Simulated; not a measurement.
# Cu_i (void) in BP (F-43m), charge +1, part 2 of 2

Wanted: the geometry of Cu_i (void) at charge +1 in BP (F-43m), and the states that it brings. We take a cell of 54 host atoms with 1 Cu put in.

Plane-wave PAW DFT, r2SCAN; relaxation and single points of a defect supercell at fixed charge in a uniform background.

So far: Set-up; Geometry, r2SCAN.

## Step 3: Single point on the relaxed structure

Level of this step: plane-wave PAW DFT, r2SCAN; single point of a charged defect supercell on the structure relaxed with r2SCAN; PAW set soft_1.

This run also reports how far each state near the gap is spread.

qp1.point/input.yaml reads:

```yaml
crystal:
  checkpoint: "../qp1.relax.run"
  host: checkpoint
total_charge: 1
basis:
  ecutwfc: 500
  xc_grid: 2
hamiltonian:
  xc: r2scan
  pseudopotentials: { kind: paw, paw: { folder: soft_1 } }
kpoints:
  mp_grid: { grid: [2, 2, 2], shift: [0.5, 0.5, 0.5] }
scf:
  occupations: { method: fixed }
  max_iter: 100
output:
  forces: true
  eigenvalues: true
  charged_corrections:
    epsilon: 9.31
    static_epsilon: 9.42
    defect_position: [0.75, 0.083333, 0.75]
  eigenstates: { localisation: true }
  populations: true
  band_densities: [{ bands: [v1, v1] }, { bands: [c1, c1] }]
  write_density: true
  write_potential: true
  volumetric_format: npy
  elf: true
checkpoint:
  read: "../qp1.relax.run"
  write: "../qp1.point.run"
  compress: false
  write_wavefunctions: false
  write_every: 100000
```

Started as:

```sh
$ dft run input.yaml --threads 4 --pin off --max-ram 7536MiB --backend cpu --events-out ev --progress --plain --runs-dir out
```

Numbers of over 12 decimals in the logs are rounded to 6 here.

The log of the run:

```text
[...]
crystal.checkpoint: the structure is that of <dir>, a `relax` run, at its step 5: its result, under r2scan at a charge of 1 e; 55 atoms read, 0 with a starting moment; crystal.structure_sha256 for this input is
[...]
Crystal: 55 atoms, lattice volume = 630.129 Å³
Basis set: ecut = 500 eV, 16049 PW (Γ), exchange–correlation on 144×144×144 points (8 copies of the dense FFT grid, shifted against one another)
Bands: 172, of which v1, the nominal top of the filled ones, is band 117 counted from 1 (116 counted from 0)
Symmetry: 1 space group operations
[...]
k-points: 4 of 8 (time reversal used)
[...]
SCF iter   1: F=—  HF=-31388.229281 eV  |F-HF|=—  |Δ(HF+E_count)|=         —  Δρ=1.29e-6  dr2=8.69e-9  dr2_τ=9.02e-11  ethr=1.17e-11  ⟨swp⟩=3.0  Hψ=1621  notcnv=0
[...]
SCF iter   2: F=-31388.229281 eV  HF=-31388.229281 eV  |F-HF|=3.60e-10  |Δ(HF+E_count)|=   1.84e-9  Δρ=9.03e-7  dr2=4.02e-9  dr2_τ=4.42e-11  ethr=3.71e-12  ⟨swp⟩=8.0  Hψ=3293  notcnv=0
SCF 1 converged in 2 iterations: F = -31388.229281 eV  dr2 = 4.02e-9
[...]
SCF converged after 2 iterations
Free energy (F): -31388.229281 eV
[...]
Internal energy: -31388.229281 eV  (E = F + TS)
E sigma→0 (E₀):  -31388.229281 eV
Fermi energy:    9.402068 eV
[...]
--- Forces (eV/Å), atoms counted from 1 ---
  atom   1  B     -0.00175010    -0.00380237    -0.00224285
  atom   2  P      0.00029692    -0.00078647     0.00040255
  [... 2 atoms left out ...]
  atom   5  B     -0.00822819     0.00393279     0.00533797
  [... 16 atoms left out ...]
  atom  22  P     -0.00180053     0.00501465    -0.00135293
  [... 1 atom left out ...]
  atom  24  P      0.00622910     0.00141657     0.00061289
  [... 11 atoms left out ...]
  atom  36  P     -0.00102773     0.00081695     0.00839553
  atom  37  B      0.00103607     0.00332613    -0.00785698
  [... 2 atoms left out ...]
  atom  40  P     -0.00140543     0.00082556     0.00249449
  atom  41  B     -0.00830718    -0.00800098    -0.00740503
  [... 5 atoms left out ...]
  atom  47  B      0.00202365    -0.00766401     0.00161373
  [... 4 atoms left out ...]
  atom  52  P      0.00739652    -0.00060708    -0.00138855
  [... 2 atoms left out ...]
  atom  55  Cu     0.00309025     0.00000406     0.00177765
  max |Σ_I F_I| component: 3.38e-3 eV/Å
--- Charged-cell corrections in eV (Makov–Payne, q = +1.000 e, ε = 9.310 of the electrons, 9.420 with the ions) ---
[...]
E_corr1          = +0.260537  (monopole, q²α_M/2εL)
  F Makov-Payne    = n/a  (the rows are of the electrons' constant alone; dft place-levels tells what screens the charge)
[...]
--- Band table (eV) ---
[...]
[... further k-points left out ...]
--- Löwdin populations: 55 sites ---
  site symbol       q [e]
     0      B      3.6315
     1      P      4.2812
  [... 2 atoms left out ...]
     4      B      3.6853
  [... 16 atoms left out ...]
    21      P      4.3463
  [... 1 atom left out ...]
    23      P      4.3447
  [... 11 atoms left out ...]
    35      P      4.3463
    36      B      3.6853
  [... 2 atoms left out ...]
    39      P      4.3447
    40      B      3.6849
  [... 5 atoms left out ...]
    46      B      3.6853
  [... 4 atoms left out ...]
    51      P      4.3463
  [... 2 atoms left out ...]
    54     Cu     18.0262
  spilling = 0.008079 (of n_electrons = 234.000000)
--- Band densities, each state counted as filled ---
  window                                       electrons  max residual (eV)  cut levels
  bands: [v1, v1]                               2.000000             2.9e-9           1
  bands: [c1, c1]                               2.000000             1.5e-5           0
```

It took 28 s on 4 threads of Arm Neoverse V1, shared host; peak memory 2.7 GiB.

States next to the filling edge at the first k-point, on the run's own zero (eigenstates.tsv). The participation number counts the atoms that a state is spread over, of 55; bands count from 0.

| spin | band | energy (eV) | occupation | participation | largest share on | share |
| --- | --- | --- | --- | --- | --- | --- |
| both | 111 | 8.341 | 2.00 | 36.1 | Cu55 | 0.08 |
| both | 112 | 8.605 | 2.00 | 26.3 | Cu55 | 0.14 |
| both | 113 | 8.606 | 2.00 | 26.3 | Cu55 | 0.14 |
| both | 114 | 8.642 | 2.00 | 52.5 | Cu55 | 0.03 |
| both | 115 | 9.402 | 2.00 | 53.9 | B5 | 0.02 |
| both | 116 | 9.402 | 2.00 | 53.9 | B37 | 0.02 |
| both | 117 | 11.330 | 0.00 | 49.8 | Cu55 | 0.05 |
| both | 118 | 11.442 | 0.00 | 54.5 | P16 | 0.02 |
| both | 119 | 11.442 | 0.00 | 54.5 | P32 | 0.02 |
| both | 120 | 11.761 | 0.00 | 48.7 | P8 | 0.04 |
| both | 121 | 11.767 | 0.00 | 51.0 | P20 | 0.03 |

Under r2SCAN at the first k-point of a 2×2×2 shifted mesh, the highest filled state is spread over 54 of 55 atoms, and the lowest empty one, 1.93 eV above it, is spread over 50 of 55 atoms.

Valence electrons by atom (Löwdin), nearest atoms first, with the excess over far atoms of the same element, which can also hold differences between inequivalent host sites (the log counts sites from 0):

| atom | distance from the centre (Å) | electrons | excess |
| --- | --- | --- | --- |
| Cu55 | 0.01 | 18.026 | - |
| B47 | 2.04 | 3.685 | 0.057 |
| B41 | 2.04 | 3.685 | 0.057 |
| B5 | 2.05 | 3.685 | 0.057 |
| B37 | 2.05 | 3.685 | 0.057 |
| P22 | 2.35 | 4.346 | 0.071 |
| P52 | 2.35 | 4.346 | 0.071 |
| P40 | 2.35 | 4.345 | 0.069 |

Smooth density of the highest filled band in the ac plane at fractional y = 0.083, through the centre, with atoms of Cu within 0.45 Å of it.

Ten steps, logarithmic in the rise over the least value, from '0' (0.00 Å⁻³) to '9' (0.32 Å⁻³), each cell a mean:
```
210000123310000133321000133
211000012321000012221000023
110000001111000000000000001
000000000000000000121000000
000000000000000001366300000
000000000000000100489720010
000000111000001220158840111
200000222100001232113420123
310000133210001244310100123
321000012221000123321000013
211000001111000012221000001
000000000000000000110000000
000000000000000000000000000
000000100000000000000000110
000000111000000111000001121
100000232100000222100000232
210000133210000133210000133
210000012221000012211000012
110000001111000001110000001
000000000000000000000000000
000000000000000000000000000
000000000000000100000000000
000000110000001121000000111
100000122100001233210000222
```
Columns run along a (9.6 Å), rows up along c (9.6 Å). Atoms in or near the plane, at fractional coordinates: Cu at (0.75, 0.75).

Smooth density of the lowest empty band in the ac plane at fractional y = 0.083, through the centre, with atoms of Cu within 0.45 Å of it.

Ten steps, logarithmic in the rise over the least value, from '0' (0.00 Å⁻³) to '9' (0.12 Å⁻³), each cell a mean:
```
332211112221100112332100002
222222101222211000222211100
122332210122221111233322110
012233210012222123433333210
011233210011222223466333211
111222221111111122389733221
221112222211111122248843322
432111223321001123322443223
442100112332100122322232102
343211101232210112222221001
233222110122221101111221101
112222210012222200011222110
011122210011222211001122210
000112221111112222111122221
110011232211111233211112222
221000123321000123321000122
322110012322100012321100012
232222101232211111222211101
223333210122222111122332211
122333320012222210112333221
112233321001222211012233321
111123321100112222111122222
211112332110012343321111233
322111223221001234432100123
```
Columns run along a (9.6 Å), rows up along c (9.6 Å). Atoms in or near the plane, at fractional coordinates: Cu at (0.75, 0.75).

ELF in the ac plane at fractional y = 0.083, through the centre, with atoms of Cu within 0.45 Å of it. It is the smooth field of the valence electrons, not physical close to the nuclei.

Ten even steps from '0' (0.01) to '9' (0.86), each cell a mean:
```
963113699963112589862112689
875212478874211357764212468
654322345654221233333221235
221112211221111221111122111
000012220000001221122112210
000002442000002332147312332
310003676310013554225412455
741003799731013787521112578
973112689963113699852112479
875312478874212578863222358
664322245654322345653222234
222112221221112222221111111
000012221000012210000012210
000002442000002442000002432
310003675310013676310013676
731003799731013799731013799
963113689963112699963113689
875212468874212478875212478
654322345654322245654322345
222112211221112211221112222
000012220000012220000012220
000002442000013442000002442
310013676300013676310013676
731013799731013799731003799
```
Columns run along a (9.6 Å), rows up along c (9.6 Å). Atoms in or near the plane, at fractional coordinates: Cu at (0.75, 0.75).

From the caveats of place-levels on the r2SCAN run of this state at a 2×2×2 shifted mesh, each cut to its opening words:

- charge +1: it parts from the run at its places by a charge that spreads by about 3.1 Å along one vector (1.4 Å or more is wide), by its potential at epsilon 9.31, taken [...]

## Step 4: Outcome

```yaml
charge: +1
total_moment: none, the run has no spin polarisation
energy_gained_in_the_first_finished_relaxation_of_this_state_as_set_up: 2.65 eV, from the start as set up
largest_displacement_from_the_places_given_at_the_start: 0.08 Å
neighbours_of_cu55: B 2.04, B 2.05, B 2.05, B 2.05, P 2.35, P 2.35, P 2.35, P 2.35, P 2.35, P 2.35 Å
highest_filled_state_at_the_first_k_point: spread over 54 of 55 atoms
lowest_empty_state_at_the_first_k_point: 1.93 eV above it, spread over 50 of 55 atoms
```

What this shows: At charge +1 the cell relaxes by 2.65 eV from its start (a figure that depends in part on that start) in its first finished relaxation; after the last one (r2SCAN) atoms stand up to 0.08 Å from the places given at the start; at the first k-point the highest filled state is spread over 54 of 55 atoms and the lowest empty one lies 1.93 eV above it. place-levels (r2SCAN) holds charge +1 at 0 μB, and puts (+2/+1) at -0.03 eV (with band filling) and (+1/0) at 1.44 eV above the valence top, with a gap of 1.41 eV. The energy fell by 2.648 eV from the randomly displaced start; against the sites as typed, B41 ends farthest off, by 0.08 Å, once the mean shift is taken out. Against a neutral run at the same places, place-levels reads the difference in charge as wide (3.06 Å where it is widest against the cell, wide from 1.36 Å); the carrier so read can be that of either run. Keep in mind: r2SCAN makes the gap too small and tends to spread out bound carriers.

[Logs are printed without paths, hosts, clocks, repeated set-up lines and the standing remarks that a program may print on its own settings, such as how far it seeks lower states.]

[Hosts, paths, dates, database ids (printed as entryN), source tags and the programs' standing remarks are cut or masked in the printed files.]

[A defect's name tells the site on which it was built; relaxed atoms can leave that site.]

[For some hosts the program warned that the k-mesh of the response run may be too coarse for force constants and the static dielectric constant; such warnings are not shown here.]
